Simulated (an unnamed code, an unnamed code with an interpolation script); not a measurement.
Planning a run of the unnamed code on CsPbF3 (R3c). The input:

```yaml
crystal:
  lattice:
    - [3.424965, 1.9774044647, 5.3735]
    - [-3.424965, 1.9774044647, 5.3735]
    - [0.0, -3.9548089294, 5.3735]
  atoms:
    - { symbol: Cs, position: [0.2428, 0.2428, 0.2428] }
    - { symbol: Cs, position: [0.7428, 0.7428, 0.7428] }
    - { symbol: Pb, position: [0.9924, 0.9924, 0.9924] }
    - { symbol: Pb, position: [0.4924, 0.4924, 0.4924] }
    - { symbol: F, position: [0.7819, 0.6854, 0.2827] }
    - { symbol: F, position: [0.2827, 0.7819, 0.6854] }
    - { symbol: F, position: [0.6854, 0.2827, 0.7819] }
    - { symbol: F, position: [0.7827, 0.1854, 0.2819] }
    - { symbol: F, position: [0.1854, 0.2819, 0.7827] }
    - { symbol: F, position: [0.2819, 0.7827, 0.1854] }
kpoints:
  mp_grid: { grid: [4, 4, 4] }
  band_path:
    path:
      - [[0.0, 0.0, 0.0], [0.5, 0.5, 0.5], [0.74305464, 0.25694536, 0.5]]
      - [[0.5, -0.25694536, 0.25694536], [0.5, 0.0, 0.0], [0.0, 0.0, 0.0], [0.37847268, -0.37847268, 0.0]]
      - [[0.62152732, 0.0, 0.37847268], [0.5, 0.0, 0.5], [0.0, 0.0, 0.0]]
    npoints: 10
hamiltonian:
  xc: lda
  pseudopotentials: { kind: paw_fr, paw: { folder: soft_1 }, xc_functional: pbe }
scf:
  occupations: { method: fermi_dirac, width: 0.02 }
  n_extra_bands: 14
magnetization:
  noncollinear: true
  spin_orbit: true
output:
  eigenvalues: true
  forces: true
  stress: true
```

```sh
dft run input.yaml --threads 2 --pin off --max-ram 92160MiB --backend cuda --events-out ev --progress --plain --runs-dir out --devices 1 --max-vram 13GiB
```

How long will it take on 1 × NVIDIA H100 80GB HBM3 (shared by 6 runs) with 2 threads of AMD EPYC 7R13 (Zen 3), shared host, and how much memory?

It took 18 s; on shared hardware allow 8.9 s to 36 s. Peak host memory was 2.1 GiB. The sizes that set the cost: 4259 plane waves a state, 13 irreducible k points and 9 SCF cycles.

[Paths, hosts, dates, memory and timing lines, banners, echoed tables and standing remarks are left out of the program output.]

[Logs are printed without paths, hosts, clocks, repeated set-up lines and the standing remarks that a program may print on its own settings, such as how far it seeks lower states.]

[Runs of the session that timed out or met a known fault of the program may be left out.]

[Hosts, paths, dates, database ids (printed as entryN), source tags and the programs' standing remarks are cut or masked in the printed files.]
